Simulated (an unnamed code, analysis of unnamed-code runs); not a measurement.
## The self-interstitial Al_i (4-fold void) in Al2ZnS4 (Fd-3m) at charge +2

One charge state (+2) of a self-interstitial in Al2ZnS4 (Fd-3m), run in a cell of 56 host atoms with 1 Al put in.

Method: plane-wave PAW DFT, PBEsol; relaxation and single points of a defect supercell at fixed charge in a uniform background, in the unnamed code.

## 1. Set-up

The cell holds 57 atoms: 17 Al, 8 Zn and 32 S. Cell: a = 9.974 Å, b = 9.974 Å, c = 9.974 Å, α = 90.0°, β = 90.0°, γ = 90.0°. It derives from Al2ZnS4 (space group Fd-3m). Nearest the centre at fractional (0.413, 0.125, 0.337): Al57 at 0.00 Å, S25 at 2.22 Å, S47 at 2.22 Å, Zn17 at 2.23 Å, Zn23 at 2.23 Å, S33 at 2.64 Å, S30 at 2.64 Å, Al11 at 2.99 Å. The cell carries charge +2.

Screening for the image-charge correction: ε∞ = 6.54, ε0 = 11.03, from a response run on this crystal (DFPT, PBEsol) at that run's own cell.

The cell's shortest repeat is 10.0 Å.

The run is spin-polarised, with the moment locked to 1 μB.

## 2. Relaxation, PBEsol

Random displacements of about 0.05 Å break the site symmetry at the start, so that the relaxation can reach a distorted minimum if there is one. Forces are taken at the zone centre alone. The cell holds 2 electrons fewer than the neutral one, with a uniform background that keeps it neutral on the whole. The electron count is odd, so at least one spin is unpaired; this run locks the moment at 1 μB.

qp2_M1.relax_smeared/input.yaml reads:

```yaml
crystal:
  lattice:
    - [9.97351626, 0.0, 0.0]
    - [0.0, 9.97351626, 0.0]
    - [0.0, 0.0, 9.97351626]
  atoms:
    - { symbol: Al, position: [0.375, 0.375, 0.625] }
    - { symbol: Al, position: [0.375, 0.875, 0.125] }
    - { symbol: Al, position: [0.875, 0.375, 0.125] }
    - { symbol: Al, position: [0.875, 0.875, 0.625] }
    - { symbol: Al, position: [0.375, 0.125, 0.875] }
    - { symbol: Al, position: [0.375, 0.625, 0.375] }
    - { symbol: Al, position: [0.875, 0.125, 0.375] }
    - { symbol: Al, position: [0.875, 0.625, 0.875] }
    - { symbol: Al, position: [0.125, 0.125, 0.625] }
    - { symbol: Al, position: [0.125, 0.625, 0.125] }
    - { symbol: Al, position: [0.625, 0.125, 0.125] }
    - { symbol: Al, position: [0.625, 0.625, 0.625] }
    - { symbol: Al, position: [0.125, 0.375, 0.875] }
    - { symbol: Al, position: [0.125, 0.875, 0.375] }
    - { symbol: Al, position: [0.625, 0.375, 0.375] }
    - { symbol: Al, position: [0.625, 0.875, 0.875] }
    - { symbol: Zn, position: [0.25, 0.25, 0.25] }
    - { symbol: Zn, position: [0.25, 0.75, 0.75] }
    - { symbol: Zn, position: [0.75, 0.25, 0.75] }
    - { symbol: Zn, position: [0.75, 0.75, 0.25] }
    - { symbol: Zn, position: [0.0, 0.0, 0.0] }
    - { symbol: Zn, position: [0.0, 0.5, 0.5] }
    - { symbol: Zn, position: [0.5, 0.0, 0.5] }
    - { symbol: Zn, position: [0.5, 0.5, 0.0] }
    - { symbol: S, position: [0.38407402, 0.11592598, 0.11592598] }
    - { symbol: S, position: [0.38407402, 0.61592598, 0.61592598] }
    - { symbol: S, position: [0.88407402, 0.11592598, 0.61592598] }
    - { symbol: S, position: [0.88407402, 0.61592598, 0.11592598] }
    - { symbol: S, position: [0.36592598, 0.36592598, 0.86592598] }
    - { symbol: S, position: [0.36592598, 0.86592598, 0.36592598] }
    - { symbol: S, position: [0.86592598, 0.36592598, 0.36592598] }
    - { symbol: S, position: [0.86592598, 0.86592598, 0.86592598] }
    - { symbol: S, position: [0.38407402, 0.38407402, 0.38407402] }
    - { symbol: S, position: [0.38407402, 0.88407402, 0.88407402] }
    - { symbol: S, position: [0.88407402, 0.38407402, 0.88407402] }
    - { symbol: S, position: [0.88407402, 0.88407402, 0.38407402] }
    - { symbol: S, position: [0.36592598, 0.13407402, 0.63407402] }
    - { symbol: S, position: [0.36592598, 0.63407402, 0.13407402] }
    - { symbol: S, position: [0.86592598, 0.13407402, 0.13407402] }
    - { symbol: S, position: [0.86592598, 0.63407402, 0.63407402] }
    - { symbol: S, position: [0.13407402, 0.36592598, 0.63407402] }
    - { symbol: S, position: [0.13407402, 0.86592598, 0.13407402] }
    - { symbol: S, position: [0.63407402, 0.36592598, 0.13407402] }
    - { symbol: S, position: [0.63407402, 0.86592598, 0.63407402] }
    - { symbol: S, position: [0.13407402, 0.13407402, 0.86592598] }
    - { symbol: S, position: [0.13407402, 0.63407402, 0.36592598] }
    - { symbol: S, position: [0.63407402, 0.13407402, 0.36592598] }
    - { symbol: S, position: [0.63407402, 0.63407402, 0.86592598] }
    - { symbol: S, position: [0.11592598, 0.38407402, 0.11592598] }
    - { symbol: S, position: [0.11592598, 0.88407402, 0.61592598] }
    - { symbol: S, position: [0.61592598, 0.38407402, 0.61592598] }
    - { symbol: S, position: [0.61592598, 0.88407402, 0.11592598] }
    - { symbol: S, position: [0.11592598, 0.11592598, 0.38407402] }
    - { symbol: S, position: [0.11592598, 0.61592598, 0.88407402] }
    - { symbol: S, position: [0.61592598, 0.11592598, 0.88407402] }
    - { symbol: S, position: [0.61592598, 0.61592598, 0.38407402] }
    - { symbol: Al, position: [0.413281, 0.125, 0.336719] }
  host:
    repeats: [1, 1, 1]
    atoms:
      - { symbol: Al, position: [0.375, 0.375, 0.625] }
      - { symbol: Al, position: [0.375, 0.875, 0.125] }
      # ... 54 more atoms of the perfect host
total_charge: 2
basis:
  ecutwfc: 420
  xc_grid: 2
hamiltonian:
  xc: pbesol
  pseudopotentials: { kind: paw, paw: { folder: soft_1 }, xc_functional: pbe }
kpoints:
  mp_grid: { grid: [1, 1, 1] }
magnetization:
  spin_polarized: true
  initial_magnetization: 1
  spin_locking: { lock_magnetization: hard }
scf:
  occupations: { method: fermi_dirac, width: 0.01 }
  max_iter: 80
output:
  forces: true
  charged_corrections:
    epsilon: 6.54
    static_epsilon: 11.03
    defect_position: [0.413281, 0.125, 0.336719]
relax:
  f_tol: 0.01
  max_steps: 80
  random_displacement: { amplitude: 0.05, seed: 640 }
checkpoint:
  write: "../qp2_M1.relax_smeared.run"
  compress: false
  write_wavefunctions: true
  write_every: 100000
```

Command:

```
$ dft run input.yaml --threads 4 --pin off --max-ram 7536MiB --backend cpu --events-out ev --progress --plain --runs-dir out
```

Numbers of over 12 decimals in the logs are rounded to 6 here.

The program printed:

```text
[... repeated set-up lines and file paths are left out, and long positions are rounded to six places ...]
Engine: dft, aarch64-unknown-linux-gnu
Pseudopotentials: kind: paw
Pseudopotential: Al, paw, valence charge 3, recommended cutoff 420 eV (normal), soft_1/Al.paw
Pseudopotential: Zn, paw, valence charge 12, recommended cutoff 420 eV (normal), soft_1/Zn.paw
Pseudopotential: S, paw, valence charge 6, recommended cutoff 420 eV (normal), soft_1/S.paw
Functional definition: PBEsol
  exchange = pbesol_x
  correlation = pbesol_c
Crystal: 57 atoms, lattice volume = 992.076 Å³
Basis set: ecut = 420 eV, 19381 PW (Γ), exchange–correlation on 144×144×144 points (8 copies of the dense FFT grid, shifted against one another)
Bands: 226, of which v1, the nominal top of the filled ones, is band 169 counted from 1 (168 counted from 0)
Symmetry: 1 space group operations
k-points: 1
Non-local potential: Al, projectors of the file, l = 0: 2, l = 1: 2, l = 2: 1
Non-local potential: Zn, projectors of the file, l = 0: 2, l = 1: 2, l = 2: 3, l = 3: 1
Non-local potential: S, projectors of the file, l = 0: 2, l = 1: 2, l = 2: 1
PAW form: soft (Blöchl's): semilocal exchange-correlation on the pseudo side does not see the compensation charge
PAW frozen core: Al, regenerated for the run's functional, and the local potential with it (the file was generated under x = pbe(κ = 0.804, μ = 0.219515), c = pbe(β = 0.066725))
PAW frozen core: Zn, regenerated for the run's functional, and the local potential with it (the file was generated under x = pbe(κ = 0.804, μ = 0.219515), c = pbe(β = 0.066725))
PAW frozen core: S, regenerated for the run's functional, and the local potential with it (the file was generated under x = pbe(κ = 0.804, μ = 0.219515), c = pbe(β = 0.066725))
PAW one-centre angular grid: Al, 110 points (default); XC on 64 Gauss nodes
PAW one-centre angular grid: Zn, 590 points (default); XC on 64 Gauss nodes
PAW one-centre angular grid: S, 110 points (default); XC on 64 Gauss nodes
Initial density: superposition of atomic densities (chi_scale 0.1, normalization cell, long waves kept (reshape's long-wave potential 0.14 eV rms))
Starting moments: Σ|m| = 1 μB on 57 of 57 sites
Initial wavefunctions: pseudopotential atomic-orbital guess
Functional: x = pbesol(κ = 0.804, μ = 0.123457), c = pbesol(β = 0.046)
SCF iter   1: F=—  HF=-63559.184378 eV  |F-HF|=—  |Δ(HF+E_count)|=         —  Δρ=3.12e-2 (↑3.03e-2 ↓3.12e-2)  dr2=2.77e1  dr2_m=2.74e-2  M=1.000 μB ∫|m|=1.006 μB  β_m=0.30  ethr=3.10e-3  ⟨swp⟩=10.0  Hψ=2622  notcnv=0  defer=38
preconditioner: auto → Resta (q_TF=auto, 2.279 Å⁻¹)  ε∞=4.7  [insulator: Δε(μ)=1.003 eV  Ē_g=11.326 eV  σ=0.010 eV  W_gap=1.00  n_scr=202 (ndim 8)  ℏωp=21.6 eV  f_vac=0.000  D(μ)=0.00/eV (n_scr^D=0)  ε∞_Penn≈4.7]
spin=Collinear: Resta preconditioning applied to the charge; magnetization (m = ρ↑ − ρ↓) channel mixes plain (no charge-response kernel on spin).
SCF iter   2: F=—  HF=-63553.248240 eV  |F-HF|=—  |Δ(HF+E_count)|=    5.94e0  Δρ=1.68e-2 (↑1.63e-2 ↓1.68e-2)  dr2=9.67e0  dr2_m=1.40e-2  M=1.000 μB ∫|m|=1.013 μB  β_m=0.46  ethr=3.10e-3  ⟨swp⟩=3.0  Hψ=806  notcnv=0  defer=106
SCF iter   3: F=—  HF=-63550.358387 eV  |F-HF|=—  |Δ(HF+E_count)|=    2.89e0  Δρ=6.10e-3 (↑5.89e-3 ↓6.10e-3)  dr2=1.27e0  dr2_m=2.40e-3  M=1.000 μB ∫|m|=1.056 μB  β_m=0.53  ethr=2.87e-3  ⟨swp⟩=2.5  Hψ=614  notcnv=0  defer=106
SCF iter   4: F=—  HF=-63550.200131 eV  |F-HF|=—  |Δ(HF+E_count)|=   1.58e-1  Δρ=2.85e-3 (↑2.69e-3 ↓2.85e-3)  dr2=1.72e-1  dr2_m=1.69e-4  M=1.000 μB ∫|m|=1.079 μB  β_m=0.77  ethr=3.76e-4  ⟨swp⟩=3.0  Hψ=811  notcnv=0  defer=106
SCF iter   5: F=—  HF=-63550.234452 eV  |F-HF|=—  |Δ(HF+E_count)|=   3.43e-2  Δρ=1.03e-3 (↑9.56e-4 ↓1.03e-3)  dr2=2.35e-2  dr2_m=5.34e-5  M=1.000 μB ∫|m|=1.089 μB  β_m=0.67  ethr=5.09e-5  ⟨swp⟩=3.0  Hψ=637  notcnv=0  defer=106
SCF iter   6: F=—  HF=-63550.229460 eV  |F-HF|=—  |Δ(HF+E_count)|=   4.99e-3  Δρ=5.16e-4 (↑4.60e-4 ↓5.16e-4)  dr2=5.14e-3  dr2_m=1.16e-5  M=1.000 μB ∫|m|=1.091 μB  β_m=0.57  ethr=6.96e-6  ⟨swp⟩=3.0  Hψ=807  notcnv=0  defer=106
SCF iter   7: F=—  HF=-63550.228656 eV  |F-HF|=—  |Δ(HF+E_count)|=   8.04e-4  Δρ=1.57e-4 (↑1.37e-4 ↓1.57e-4)  dr2=7.79e-4  dr2_m=4.05e-6  M=1.000 μB ∫|m|=1.091 μB  β_m=0.79  ethr=1.53e-6  ⟨swp⟩=2.0  Hψ=628  notcnv=0  defer=106
SCF iter   8: F=—  HF=-63550.230130 eV  |F-HF|=—  |Δ(HF+E_count)|=   1.47e-3  Δρ=4.14e-5 (↑3.26e-5 ↓4.14e-5)  dr2=6.03e-5  dr2_m=7.15e-7  M=1.000 μB ∫|m|=1.091 μB  β_m=0.83  ethr=2.31e-7  ⟨swp⟩=2.0  Hψ=627  notcnv=0  defer=106
SCF iter   9: F=—  HF=-63550.230173 eV  |F-HF|=—  |Δ(HF+E_count)|=   4.29e-5  Δρ=2.40e-5 (↑1.85e-5 ↓2.40e-5)  dr2=1.03e-5  dr2_m=9.85e-8  M=1.000 μB ∫|m|=1.091 μB  β_m=0.91  ethr=1.79e-8  ⟨swp⟩=2.0  Hψ=638  notcnv=0  defer=106
SCF iter  10: F=—  HF=-63550.230179 eV  |F-HF|=—  |Δ(HF+E_count)|=   6.25e-6  Δρ=1.52e-5 (↑1.50e-5 ↓1.52e-5)  dr2=4.75e-6  dr2_m=1.02e-9  M=1.000 μB ∫|m|=1.091 μB  β_m=0.70  ethr=7.42e-10  ⟨swp⟩=5.0  Hψ=1529  notcnv=0
SCF iter  11: F=-63550.230177 eV  HF=-63550.230177 eV  |F-HF|=7.22e-8  |Δ(HF+E_count)|=   2.05e-6  Δρ=2.89e-6 (↑2.87e-6 ↓2.89e-6)  dr2=2.20e-7  dr2_m=3.35e-10  M=1.000 μB ∫|m|=1.091 μB  ethr=7.42e-10  ⟨swp⟩=4.0  Hψ=1331  notcnv=0
SCF 1 converged in 11 iterations: F = -63550.230177 eV  dr2 = 2.20e-7
  greatest PAW one-centre occupation: 0.985 electrons in one spin orbital (limit 2), on the Zn atom at site 16 (counted from 0), in its partial waves of l = 2
relax step   1: F+E_penalty+E_count = -63550.23017716 eV  Δ(F+E_penalty+E_count) = +0.000e0 eV  max|allowed force component| = 2.456e0 eV/Å  Δτ_max = 0.0000 Å  (11 SCF iters, dr2 threshold 2.50e-6 eV, accepted)
[... the SCF cycles and remarks between the steps are left out from here to the last step ...]
relax step   2: F+E_penalty+E_count = -63551.79327675 eV  Δ(F+E_penalty+E_count) = -1.563e0 eV  max|allowed force component| = 1.350e0 eV/Å  Δτ_max = 0.1458 Å  (6 SCF iters, dr2 threshold 1.00e-4 eV, accepted)
relax step   3: F+E_penalty+E_count = -63552.45109201 eV  Δ(F+E_penalty+E_count) = -6.578e-1 eV  max|allowed force component| = 5.314e-1 eV/Å  Δτ_max = 0.2000 Å  (6 SCF iters, dr2 threshold 1.00e-4 eV, accepted)
relax step   4: F+E_penalty+E_count = -63552.57957100 eV  Δ(F+E_penalty+E_count) = -1.285e-1 eV  max|allowed force component| = 6.097e-2 eV/Å  Δτ_max = 0.2000 Å  (6 SCF iters, dr2 threshold 4.38e-5 eV, accepted)
relax step   5: F+E_penalty+E_count = -63552.58317043 eV  Δ(F+E_penalty+E_count) = -3.599e-3 eV  max|allowed force component| = 5.617e-3 eV/Å  Δτ_max = 0.0206 Å  (6 SCF iters, dr2 threshold 2.32e-7 eV, accepted)
iter 1 solved again at ethr=3.07e-11 eV; its pass at ethr=3.10e-3 eV (dr2=1.03e-7 eV) is discarded
SCF iter   1: F=—  HF=-63552.583170 eV  |F-HF|=—  |Δ(HF+E_count)|=         —  Δρ=1.65e-6 (↑1.65e-6 ↓1.56e-6)  dr2=1.03e-7  dr2_m=6.06e-10  M=1.000 μB ∫|m|=1.096 μB  β_m=0.30  ethr=3.07e-11  ⟨swp⟩=1.0  Hψ=1254  notcnv=0  defer=106
iter 2 did not close the SCF: its close was put off for a magnetic moment that had not settled (scf_convergence_deferred on its scf_iter line)
SCF iter   2: F=-63552.583170 eV  HF=-63552.583170 eV  |F-HF|=5.82e-10  |Δ(HF+E_count)|=   3.57e-9  Δρ=1.14e-6 (↑1.14e-6 ↓1.11e-6)  dr2=5.64e-8  dr2_m=3.53e-10  M=1.000 μB ∫|m|=1.096 μB  β_m=0.56  ethr=2.97e-11  ⟨swp⟩=2.0  Hψ=1100  notcnv=0
SCF iter   3: F=-63552.583170 eV  HF=-63552.583170 eV  |F-HF|=4.51e-9  |Δ(HF+E_count)|=   7.65e-9  Δρ=5.54e-7 (↑5.54e-7 ↓5.34e-7)  dr2=1.10e-8  dr2_m=3.63e-11  M=1.000 μB ∫|m|=1.096 μB  ethr=1.67e-11  ⟨swp⟩=2.0  Hψ=1256  notcnv=0
SCF 6 converged in 3 iterations: F = -63552.583170 eV  dr2 = 1.10e-8
relax step   6: F+E_penalty+E_count = -63552.58317045 eV  Δ(F+E_penalty+E_count) = -2.282e-8 eV  max|allowed force component| = 5.675e-3 eV/Å  Δτ_max = 0.0000 Å  (3 SCF iters, accepted)
NSCF: frozen V_eff on 1 k-points
the band table was solved once a step of the walk had ended and its energy, with any forces and stress, was formed, with the checks that follow a solve (2307 applications of the Hamiltonian). They found nothing against the state; [...]
SCF converged after 3 iterations
Magnetization: 1.0000 μB (169.0000 up, 168.0000 down)
Absolute magnetization: 1.0990 μB (∫|ρ↑−ρ↓|, with the PAW one-centre terms)
Spin contamination: 0.0008 ħ² per cell (⟨S²⟩ above its minimum at these occupations)
Per-site moments (μB) at R_I (Å): [(0.00261842, 0.977897), (0.00261771, 0.977825), (0.00153228, 0.977329), [... 54 left out ...]
Free energy (F): -63552.583170 eV
Harris-Foulkes:  -63552.583170 eV  (|F-HF|=4.51e-9)
Internal energy: -63552.583170 eV  (E = F + TS)
E sigma→0 (E₀):  -63552.583170 eV
Fermi energy:    7.926289 (↑ 8.291062, ↓ 7.217698) eV
--- Per-component energies (eV) ---
  E_band       = 359.906320
  E_kinetic    = 5009.567346
  E_local      = -22129.852624  (includes V_loc(G=0)·N_el)
  E_nonlocal   = 7821.662204
  E_hartree    = 8477.614718
  E_xc         = -4093.969868
  E_vxc        = -3579.937620  (∫ρ·V_xc dr)
  E_paw        = -41589.734236  (= ΣΔE_a)
  E_vpaw       = -3716.767077  (= ΣTr[D̂ρ^β])
  E_aug_tail   = -0.001946  (compensation charges beyond the density's cutoff)
  E_ewald      = -17056.555355
  E_core_change = 8.686591  (= ΣΔE_core)
  E_smearing   = -0.000000  (= −TS)
  E_closure    = 0.000000  (closes the sum)
  E_deformation_potential = 27.263364  (in the stress; not in F)
  Σ components = -63552.583170   (vs F -63552.583170, Δ=0.00e0)
--- Forces (eV/Å), atoms counted from 1 ---
  atom   1  Al    -0.00009977    -0.00187446    -0.00243278
  atom   2  Al    -0.00037977     0.00093602     0.00289736
  [... 8 atoms left out ...]
  atom  11  Al    -0.00311204    -0.00081527     0.00244104
  [... 5 atoms left out ...]
  atom  17  Zn    -0.00193161     0.00419496    -0.00567475
  [... 5 atoms left out ...]
  atom  23  Zn     0.00488151    -0.00494721     0.00231069
  [... 1 atom left out ...]
  atom  25  S     -0.00229496     0.00362022     0.00402317
  [... 4 atoms left out ...]
  atom  30  S      0.00246538     0.00230191     0.00189957
  [... 2 atoms left out ...]
  atom  33  S     -0.00325974    -0.00351580    -0.00340045
  [... 3 atoms left out ...]
  atom  37  S      0.00299467    -0.00218896    -0.00442425
  [... 9 atoms left out ...]
  atom  47  S     -0.00443791    -0.00328885     0.00170454
  [... 5 atoms left out ...]
  atom  53  S      0.00221072     0.00159473    -0.00304035
  [... 3 atoms left out ...]
  atom  57  Al    -0.00033567     0.00126536     0.00122493
  max |Σ_I F_I| component: 7.88e-6 eV/Å
--- Charged-cell corrections in eV (Makov–Payne, q = +2.000 e, ε = 11.030) ---
  F (periodic)     = -63552.583170  (uncorrected; the corrections below are reported, never added to it)
  E_corr1          = +0.742785  (monopole, q²α_M/2εL)
  F Makov-Payne    = -63551.840386  (F + E_corr1; no measured alignment; for a localised charge, not one spread in a band: unchecked)
  no potential alignment in this run, which stands beside a crystal: run the host's input off dft write-host-input, and read the two finished runs by dft place-levels (neither reads a slab, a wire or a sheet, whose cell leaves a vacuum)
--- Band table (eV) ---
  k-point 0 ↑: bands = ["-7.6308", "-6.8599", "-6.7903", "-6.7716", [... 218 left out ...] "13.6043", "13.6045", "13.6994", "13.6995"]
  k-point 0 ↓: bands = ["-7.6115", "-6.8438", "-6.7824", "-6.7601", [... 218 left out ...] "13.6164", "13.6167", "13.7401", "13.7402"]
--- Relaxed structure (6 steps of the walk, 6 accepted, 0 SCFs on fresh bases) ---
  F+E_penalty+E_count = -63552.58317045 eV   max|allowed force component| = 5.675e-3 eV/Å
  atoms:
    - { symbol: Al, position: [0.375454, 0.378992, 0.628797] }
    - { symbol: Al, position: [0.375445, 0.870641, 0.120413] }
    [... 8 atoms left out ...]
    - { symbol: Al, position: [0.629619, 0.124812, 0.120409] }
    [... 5 atoms left out ...]
    - { symbol: Zn, position: [0.228180, 0.271974, 0.227708] }
    [... 5 atoms left out ...]
    - { symbol: Zn, position: [0.522462, -0.022180, 0.521963] }
    [... 1 atom left out ...]
    - { symbol: S, position: [0.380972, 0.119247, 0.125930] }
    [... 4 atoms left out ...]
    - { symbol: S, position: [0.369888, 0.876128, 0.369073] }
    [... 2 atoms left out ...]
    - { symbol: S, position: [0.381064, 0.373446, 0.380240] }
    [... 3 atoms left out ...]
    - { symbol: S, position: [0.369790, 0.130436, 0.623322] }
    [... 9 atoms left out ...]
    - { symbol: S, position: [0.624148, 0.130371, 0.369069] }
    [... 5 atoms left out ...]
    - { symbol: S, position: [0.126777, 0.119191, 0.380259] }
    [... 3 atoms left out ...]
    - { symbol: Al, position: [0.375573, 0.124640, 0.374344] }
```

Wall time 68 s (4 threads of Arm Neoverse V1, shared host); peak memory 1.6 GiB; 4.2 min of CPU time.

Relaxation path:

```
step  energy less that of the first step (eV)  largest force component (eV/Å)
   1                                   0.0000                          2.4564
   2                                  -1.5631                          1.3496
   3                                  -2.2209                          0.5314
   4                                  -2.3494                          0.0610
   5                                  -2.3530                          0.0056
   6                                  -2.3530                          0.0057
```

The atoms that moved most (Å, from the sites as typed, ahead of the random displacement, the mean shift of all atoms taken out):

```
atom      dx      dy      dz  length
Al57  -0.374  -0.002   0.372   0.528
Zn23   0.226  -0.219   0.216   0.382
Zn17  -0.215   0.221  -0.225   0.382
 S44   0.131  -0.124   0.118   0.215
 S49  -0.118   0.124  -0.131   0.215
 S53   0.111   0.035  -0.041   0.123
 S37   0.041  -0.034  -0.110   0.122
 S30   0.042   0.104   0.029   0.115
```

The largest force component ends at 0.0057 eV/Å, within the tolerance of 0.01 eV/Å. The energy fell by 2.35 eV, counted from the randomly displaced start.

Neighbours of Al57 at the end:

```
atom  distance (Å)
 S25         2.479
 S30         2.480
 S47         2.480
 S53         2.483
 S33         2.483
 S37         2.485
Zn23         2.541
Zn17         2.541
```

(Continued in part 2 of 2.)

[Logs are printed without paths, hosts, clocks, repeated set-up lines and the standing remarks that a program may print on its own settings, such as how far it seeks lower states.]

[Hosts, paths, dates, database ids (printed as entryN), source tags and the programs' standing remarks are cut or masked in the printed files.]

[A defect's name tells the site on which it was built; relaxed atoms can leave that site.]

[For some hosts the program warned that the k-mesh of the response run may be too coarse for force constants and the static dielectric constant; such warnings are not shown here.]
